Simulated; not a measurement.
CrO2, space group P4_2/mnm: magnon branches.

Method: PBEsol with U = 1.4 eV on Cr d; plane-wave spin-polarised DFT, collinear, default PAW files, exchange couplings from one run's states. Settings: cutoff 420 eV, 6×6×8 k-mesh, Fermi-Dirac occupations, smearing width 0.05 eV, search for lower states off, 6×6×8 mesh for the sums, bands up to c52, PAW set soft 2, starting moments 1.9 1.9 0 0 0 0 μB. The run is spin-polarised, with a total moment of 4.00 μB a cell. The program's warnings: filled band counts differ across k points. Functional: PBEsol with U = 1.4 eV on Cr d. The state is ferromagnetic and need not be the lowest. Couplings at constrained moments. The cell is a database entry; whether it is the phase that this substance takes at low temperature was not checked, so the results belong to this structure alone. The program's own search for lower states was off in the run that this rests on. This state has no gap, for one spin at least. Whether the real crystal is a metal was not checked: correlation or a distortion that this level or cell lacks can open a gap in such compounds, and a U can create order in a metal.

Adiabatic magnons with no anisotropy gap and no damping. Magnon branches along the path, in meV:

```
          point  branch 1  branch 2
              Γ       0.0     402.6
0.45 of the way      43.4     353.2
              X     196.0     196.0
0.45 of the way     217.0     217.0
              M     243.8     243.8
0.45 of the way     124.3     300.5
              Γ       0.0     402.6
0.45 of the way      90.6     418.0
              Z     338.1     338.1
0.45 of the way     331.4     331.4
              R     323.5     323.5
0.45 of the way     327.2     327.2
              A     331.2     331.2
```

The magnon branches as a text plot (rows in meV):

```
  410.2 |                           **********
  392.7 |***                      **          *
  375.3 |                        *             *
  357.8 |   *
  340.4 |    *                  *               ****
  322.9 |                      *                    *************
  305.4 |     *               *                *
  288.0 |                    *
  270.5 |                   *
  253.1 |      *          **                  *
  235.6 |             *****
  218.2 |       *   **     *                 *
  200.7 |        ***        *
  183.3 |
  165.8 |       *            *              *
  148.4 |
  130.9 |      *              *            *
  113.5 |
   96.0 |                      *          *
   78.5 |     *
   61.1 |    *                  *       **
   43.6 |   *
   26.2 |                        *     *
    8.7 |***                      *****
         Γ       X       M          Γ           Z       R       A
```

Q: Read off the main features.

On this path the spectrum ends at 419 meV (between Γ and Z). No branch goes negative on this path. Without anisotropy a common turn of all spins costs nothing, so the lowest branch starts at zero at Γ. It rises as q², as in a ferromagnet.

The run (SCF, exchange couplings and bands, from a saved state, PBEsol+U, spin-polarised, CrO2, 6 atoms, k-mesh 6×6×8, cutoff 420 eV) took 2.1 min on 4 threads of Arm Neoverse V1, shared host. The earlier runs whose files it reads are not counted.

[Logs and program files are shortened in this print: banners, set-up blocks, solver, clock and traceback lines can be left out without a mark of their own.]

[Logs are printed without paths, hosts, clocks, repeated set-up lines and the standing remarks that a program may print on its own settings, such as how far it seeks lower states.]

[Hosts, paths, dates, database ids (printed as entryN), source tags and the programs' standing remarks are cut or masked in the printed files.]

[Where a cell is said to come from a database of computed structures, the database is the Materials Project.]
